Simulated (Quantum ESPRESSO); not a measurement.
# Simulated XPS, UPS and emission spectra of HgS, part 10 of 15

What would valence photoemission of HgS look like, and what sets its shape?

Quantum ESPRESSO 7.5; DFT, PBE, plane waves, ultrasoft GBRV pseudopotentials, scalar-relativistic (the session's first sound run).

So far. Step 6 (With spin–orbit coupling: self-consistent run): The run ends at a pressure of 3.59 GPa, with forces up to 0.23 eV/Å. Step 10 (With LDA: self-consistent run): At this level the gap is 1.30 eV on the k-mesh of the self-consistent run, which can miss the band edges.

### Step 11. With LDA: levels for the DOS

Level of this step: DFT, LDA, plane waves, ultrasoft GBRV pseudopotentials, scalar-relativistic (Quantum ESPRESSO).

The levels for the density of states are solved on the fixed potential, without another SCF cycle.

The input, nscf.in:

```
&control
  calculation = 'nscf'
  prefix = 'pes'
  outdir = './tmp'
  pseudo_dir = './pp'
  verbosity = 'high'
/
&system
  ibrav = 0
  nat = 6
  ntyp = 2
  ecutwfc = 40.0
  ecutrho = 200.0
  occupations = 'smearing'
  nbnd = 43
  smearing = 'fd'
  degauss = 0.00147
/
&electrons
  conv_thr = 3.6e-08
  mixing_beta = 0.5
  electron_maxstep = 120
  diago_full_acc = .true.
/
ATOMIC_SPECIES
Hg 200.5920 hg_lda_v1.uspp.F.UPF
S 32.0600 s_lda_v1.4.uspp.F.UPF
CELL_PARAMETERS angstrom
 4.145000000 0.000000000 0.000000000
 -2.072500000 3.589675299 0.000000000
 0.000000000 0.000000000 9.496000000
ATOMIC_POSITIONS crystal
Hg 0.280200000 0.280200000 0.000000000
Hg 0.000000000 0.719800000 0.333333333
Hg 0.719800000 0.000000000 0.666666667
S 0.511100000 0.511100000 0.500000000
S 0.000000000 0.488900000 0.833333333
S 0.488900000 0.000000000 0.166666667
K_POINTS automatic
12 12 4 0 0 0
```

The run is started by

```console
OMP_NUM_THREADS=1 mpirun -n 4 pw.x -nk 4 -in nscf.in > nscf.out
```

Output:

```text
[banner, memory and clock lines left out]
Program PWSCF v.7.5 starts

          URL

     Atomic positions and unit cell read from directory:
     ./tmp/pes.save/

     Message from routine setup:
     using ibrav=0 with symmetry is DISCOURAGED, use correct ibrav instead

     G-vector sticks info

     bravais-lattice index     =            0
     lattice parameter (alat)  =       7.8329  a.u.
     unit-cell volume          =     953.4919 (a.u.)^3
     number of atoms/cell      =            6
     number of atomic types    =            2
     number of electrons       =        54.00
     number of Kohn-Sham states=           43
     kinetic-energy cutoff     =      40.0000  Ry
     charge density cutoff     =     200.0000  Ry
     Exchange-correlation=  SLA  PZ   NOGX NOGC
                           (   1   1   0   0   0   0   0)

     celldm(1)=   7.832915  celldm(2)=   0.000000  celldm(3)=   0.000000
     celldm(4)=   0.000000  celldm(5)=   0.000000  celldm(6)=   0.000000

     crystal axes: (cart. coord. in units of alat)
               a(1) = (   1.000000   0.000000   0.000000 )
               a(2) = (  -0.500000   0.866025   0.000000 )
               a(3) = (   0.000000   0.000000   2.290953 )

     reciprocal axes: (cart. coord. in units 2 pi/alat)
               b(1) = (  1.000000  0.577350 -0.000000 )
               b(2) = (  0.000000  1.154701  0.000000 )
               b(3) = (  0.000000 -0.000000  0.436500 )

     PseudoPot. # 1 for Hg read from file:
     ./pp/hg_lda_v1.uspp.F.UPF
     Pseudo is Ultrasoft + core correction, Zval = 12.0
     Generated by new atomic code, or converted to UPF format
     Using radial grid of  985 points,  6 beta functions with:
                l(1) =   0
                l(2) =   0
                l(3) =   1
                l(4) =   1
                l(5) =   2
                l(6) =   2
     Q(r) pseudized with  8 coefficients,  rinner =    2.000   2.000   2.000
                                                       2.000   2.000

     PseudoPot. # 2 for S  read from file:
     ./pp/s_lda_v1.4.uspp.F.UPF
     Pseudo is Ultrasoft + core correction, Zval =  6.0
     Generated by new atomic code, or converted to UPF format
     Using radial grid of  907 points,  6 beta functions with:
                l(1) =   0
                l(2) =   0
                l(3) =   1
                l(4) =   1
                l(5) =   2
                l(6) =   2
     Q(r) pseudized with  8 coefficients,  rinner =    1.300   1.300   1.300
                                                       1.300   1.300

     atomic species   valence    mass     pseudopotential
     Hg               12.00   200.59200     Hg( 1.00)
     S                 6.00    32.06000     S ( 1.00)

      6 Sym. Ops. (no inversion) found ( 4 have fractional translation)

                                    s                        frac. trans.

      isym =  1     identity

 cryst.   s( 1) = (     1          0          0      )
                  (     0          1          0      )
                  (     0          0          1      )

 cart.    s( 1) = (  1.0000000 -0.0000000  0.0000000 )
                  (  0.0000000  1.0000000  0.0000000 )
                  (  0.0000000  0.0000000  1.0000000 )

      isym =  2     180 deg rotation - cart. axis [1,0,0]

 cryst.   s( 2) = (     1          0          0      )    f =( -0.0000000 )
                  (    -1         -1          0      )       (  0.0000000 )
                  (     0          0         -1      )       ( -0.3333333 )

 cart.    s( 2) = (  1.0000000  0.0000000  0.0000000 )    f =( -0.0000000 )
                  (  0.0000000 -1.0000000  0.0000000 )       (  0.0000000 )
                  (  0.0000000  0.0000000 -1.0000000 )       ( -0.7636510 )

      isym =  3     120 deg rotation - cryst. axis [0,0,1]

 cryst.   s( 3) = (     0          1          0      )    f =( -0.0000000 )
                  (    -1         -1          0      )       (  0.0000000 )
                  (     0          0          1      )       (  0.3333333 )

 cart.    s( 3) = ( -0.5000000 -0.8660254  0.0000000 )    f =( -0.0000000 )
                  (  0.8660254 -0.5000000  0.0000000 )       (  0.0000000 )
                  (  0.0000000  0.0000000  1.0000000 )       (  0.7636510 )

      isym =  4     120 deg rotation - cryst. axis [0,0,-1]

 cryst.   s( 4) = (    -1         -1          0      )    f =( -0.0000000 )
                  (     1          0          0      )       (  0.0000000 )
                  (     0          0          1      )       ( -0.3333333 )

 cart.    s( 4) = ( -0.5000000  0.8660254  0.0000000 )    f =( -0.0000000 )
                  ( -0.8660254 -0.5000000  0.0000000 )       (  0.0000000 )
                  (  0.0000000  0.0000000  1.0000000 )       ( -0.7636510 )

      isym =  5     180 deg rotation - cryst. axis [0,1,0]

 cryst.   s( 5) = (    -1         -1          0      )    f =( -0.0000000 )
                  (     0          1          0      )       (  0.0000000 )
                  (     0          0         -1      )       (  0.3333333 )

 cart.    s( 5) = ( -0.5000000 -0.8660254  0.0000000 )    f =( -0.0000000 )
                  ( -0.8660254  0.5000000  0.0000000 )       (  0.0000000 )
                  (  0.0000000  0.0000000 -1.0000000 )       (  0.7636510 )

      isym =  6     180 deg rotation - cryst. axis [1,1,0]

 cryst.   s( 6) = (     0          1          0      )
                  (     1          0          0      )
                  (     0          0         -1      )

 cart.    s( 6) = ( -0.5000000  0.8660254  0.0000000 )
                  (  0.8660254  0.5000000  0.0000000 )
                  (  0.0000000  0.0000000 -1.0000000 )

   Cartesian axes

     site n.     atom                  positions (alat units)
         1        Hg     tau(   1) = (   0.1401000   0.2426603   0.0000000  )
         2        Hg     tau(   2) = (  -0.3599000   0.6233651   0.7636510  )
         3        Hg     tau(   3) = (   0.7198000   0.0000000   1.5273020  )
         4        S      tau(   4) = (   0.2555500   0.4426256   1.1454765  )
         5        S      tau(   5) = (  -0.2444500   0.4233998   1.9091275  )
         6        S      tau(   6) = (   0.4889000   0.0000000   0.3818255  )

   Crystallographic axes

     site n.     atom                  positions (cryst. coord.)
         1        Hg     tau(   1) = (  0.2802000  0.2802000  0.0000000  )
         2        Hg     tau(   2) = ( -0.0000000  0.7198000  0.3333333  )
         3        Hg     tau(   3) = (  0.7198000  0.0000000  0.6666667  )
         4        S      tau(   4) = (  0.5111000  0.5111000  0.5000000  )
[...]
0.0000   0.0000   0.0000

          k = 0.0000 0.0000 0.1091 (  4062 PWs)   bands (ev):

    -6.3843  -5.8564  -5.1317  -0.8845  -0.1762  -0.0326   0.1142   0.1694
     0.4152   0.4716   0.4946   0.6195   0.8787   0.8877   0.9331   0.9947
     1.0229   1.0626   2.5495   2.9407   4.3759   5.4608   5.4862   5.5785
     6.7117   6.8316   6.9211   8.4700   9.7990   9.8393  11.5532  12.2863
    12.4474  12.9169  13.9314  14.1644  15.3001  15.6059  15.9573  15.9907
    16.3222  16.8476  17.2224

     occupation numbers
     1.0000   1.0000   1.0000   1.0000   1.0000   1.0000   1.0000   1.0000
[...]
0.0000   0.0000   0.0000

          k = 0.0000 0.0000-0.2182 (  4020 PWs)   bands (ev):

[...]
15.8015  16.9547  17.1093

     occupation numbers
[...]
0.0000   0.0000   0.0000

          k = 0.0000 0.0962 0.0000 (  4057 PWs)   bands (ev):

[...]
16.6965  17.1176  17.3438

     occupation numbers
[...]
0.0000   0.0000   0.0000

          k = 0.0000 0.0962 0.1091 (  4050 PWs)   bands (ev):

[...]
16.4617  17.0167  17.1868

     occupation numbers
[...]
0.0000   0.0000   0.0000

          k = 0.0000 0.0962-0.2182 (  4054 PWs)   bands (ev):

[...]
16.1008  16.9844  17.3008

     occupation numbers
[...]
0.0000   0.0000   0.0000

          k = 0.0000 0.1925 0.0000 (  4059 PWs)   bands (ev):

[...]
16.5512  17.3290  17.5296

     occupation numbers
[...]
0.0000   0.0000   0.0000

          k = 0.0000 0.1925 0.1091 (  4066 PWs)   bands (ev):

[...]
16.8877  16.9813  17.2399

     occupation numbers
[...]
0.0000   0.0000   0.0000

          k = 0.0000 0.1925-0.2182 (  4062 PWs)   bands (ev):

[...]
occupation numbers
[...]
k = 0.0000 0.2887 0.0000 (  4068 PWs)   bands (ev):

[...]
occupation numbers
[...]
k = 0.0000 0.2887 0.1091 (  4078 PWs)   bands (ev):

[...]
occupation numbers
[...]
k = 0.0000 0.2887-0.2182 (  4062 PWs)   bands (ev):

[...]
occupation numbers
[...]
k = 0.0000 0.3849 0.0000 (  4054 PWs)   bands (ev):

[...]
occupation numbers
[...]
k = 0.0000 0.3849 0.1091 (  4070 PWs)   bands (ev):

[...]
occupation numbers
[...]
k = 0.0000 0.3849-0.2182 (  4088 PWs)   bands (ev):

[...]
occupation numbers
[...]
k = 0.0000 0.4811 0.0000 (  4054 PWs)   bands (ev):

[...]
occupation numbers
[...]
k = 0.0000 0.4811 0.1091 (  4085 PWs)   bands (ev):

[...]
k = 0.0000 0.4811-0.2182 (  4088 PWs)   bands (ev):

[...]
k = 0.0000-0.5774 0.0000 (  4098 PWs)   bands (ev):

[...]
k = 0.0000-0.5774 0.1091 (  4070 PWs)   bands (ev):

[...]
k = 0.0000-0.5774-0.2182 (  4084 PWs)   bands (ev):

[...]
k = 0.0833 0.1443 0.0000 (  4050 PWs)   bands (ev):

[...]
k = 0.0833 0.1443 0.1091 (  4058 PWs)   bands (ev):

[...]
k = 0.0833 0.1443-0.2182 (  4066 PWs)   bands (ev):

[...]
k = 0.0833 0.2406 0.0000 (  4056 PWs)   bands (ev):

[...]
k = 0.0833 0.2406 0.1091 (  4069 PWs)   bands (ev):

[...]
k = 0.0833 0.2406-0.2182 (  4064 PWs)   bands (ev):

[...]
k = 0.0833 0.3368-0.2182 (  4058 PWs)   bands (ev):

[...]
k = 0.0833 0.4330-0.2182 (  4074 PWs)   bands (ev):

[...]
k = 0.0833 0.5292-0.2182 (  4088 PWs)   bands (ev):

[...]
k = 0.1667 0.2887-0.2182 (  4076 PWs)   bands (ev):

[...]
k = 0.1667 0.3849-0.2182 (  4068 PWs)   bands (ev):

[...]
k = 0.1667 0.4811-0.2182 (  4086 PWs)   bands (ev):

[...]
k = 0.1667 0.5774 0.0000 (  4102 PWs)   bands (ev):

[...]
k = 0.1667 0.5774 0.1091 (  4090 PWs)   bands (ev):

[...]
k = 0.1667 0.5774-0.2182 (  4098 PWs)   bands (ev):

[...]
k = 0.2500 0.4330 0.0000 (  4080 PWs)   bands (ev):

[...]
k = 0.2500 0.4330 0.1091 (  4084 PWs)   bands (ev):

[...]
k = 0.2500 0.4330-0.2182 (  4074 PWs)   bands (ev):

[...]
k = 0.2500 0.5292 0.0000 (  4084 PWs)   bands (ev):

[...]
k = 0.2500 0.5292 0.1091 (  4089 PWs)   bands (ev):

[...]
k = 0.2500 0.5292-0.2182 (  4090 PWs)   bands (ev):

[...]
k = 0.3333 0.5774 0.0000 (  4122 PWs)   bands (ev):

[...]
k = 0.3333 0.5774 0.1091 (  4089 PWs)   bands (ev):

[...]
k = 0.3333 0.5774-0.2182 (  4080 PWs)   bands (ev):

[...]
k = 0.0000 0.0962-0.1091 (  4050 PWs)   bands (ev):

[...]
k = 0.0000 0.1925-0.1091 (  4066 PWs)   bands (ev):

[...]
k = 0.0000 0.2887-0.1091 (  4078 PWs)   bands (ev):

[...]
k = 0.0000 0.3849-0.1091 (  4070 PWs)   bands (ev):

[...]
k = 0.0000 0.4811-0.1091 (  4085 PWs)   bands (ev):

[...]
occupation numbers
[...]
k =-0.0833 0.2406-0.1091 (  4069 PWs)   bands (ev):

[...]
occupation numbers
[...]
k =-0.0833 0.3368-0.1091 (  4079 PWs)   bands (ev):

[...]
occupation numbers
[...]
k =-0.0833 0.4330-0.1091 (  4067 PWs)   bands (ev):

[...]
occupation numbers
[...]
k =-0.0833 0.5292-0.1091 (  4077 PWs)   bands (ev):

[...]
17.6363  18.2232  18.9267

     occupation numbers
[...]
0.0000   0.0000   0.0000

          k =-0.1667 0.3849-0.1091 (  4071 PWs)   bands (ev):

[...]
17.2468  17.7611  18.5491

     occupation numbers
[...]
0.0000   0.0000   0.0000

          k =-0.1667 0.4811-0.1091 (  4081 PWs)   bands (ev):

[...]
17.5189  18.0367  18.7838

     occupation numbers
[...]
0.0000   0.0000   0.0000

          k =-0.2500 0.5292-0.1091 (  4089 PWs)   bands (ev):

[...]
1.1121   1.3123   2.5465   2.7692   3.0082   3.8453   4.1766   4.7628
     5.1498   5.5770   6.3061   9.2800   9.5838  10.1915  11.4901  11.9029
    12.4976  12.8296  13.5947  14.0227  14.9857  15.5123  16.8697  17.2114
    17.6760  18.2534  18.6650

     occupation numbers
     1.0000   1.0000   1.0000   1.0000   1.0000   1.0000   1.0000   1.0000
     1.0000   1.0000   1.0000   1.0000   1.0000   1.0000   1.0000   1.0000
     1.0000   1.0000   1.0000   1.0000   1.0000   1.0000   1.0000   1.0000
     1.0000   1.0000   1.0000   0.0000   0.0000   0.0000   0.0000   0.0000
     0.0000   0.0000   0.0000   0.0000   0.0000   0.0000   0.0000   0.0000
     0.0000   0.0000   0.0000

     the Fermi energy is     7.6005 ev
     (compare with:     7.5310 eV, computed in scf)

     XML data file, pseudopotentials, collected wavefunctions

                                        0.00s GPU  (    1331 calls)
```

Wall time 57 s (4 MPI ranks of Arm Neoverse V2, shared host).

This step gave:

* Fermi energy: 7.601 eV

(Part 10 of 15 ends here.)

[Logs are printed without paths, hosts, clocks, repeated set-up lines and the standing remarks that a program may print on its own settings, such as how far it seeks lower states.]

[Hosts, paths, dates, database ids (printed as entryN), source tags and the programs' standing remarks are cut or masked in the printed files.]

[Maps of the electrostatic potential energy from the unnamed code leave out the sawtooth potential of an applied field or a dipole correction, so their vacuum need not be flat; work functions include it.]

[Peak lists hold at most the 14 tallest peaks of each spectrum; further lines can be left out.]
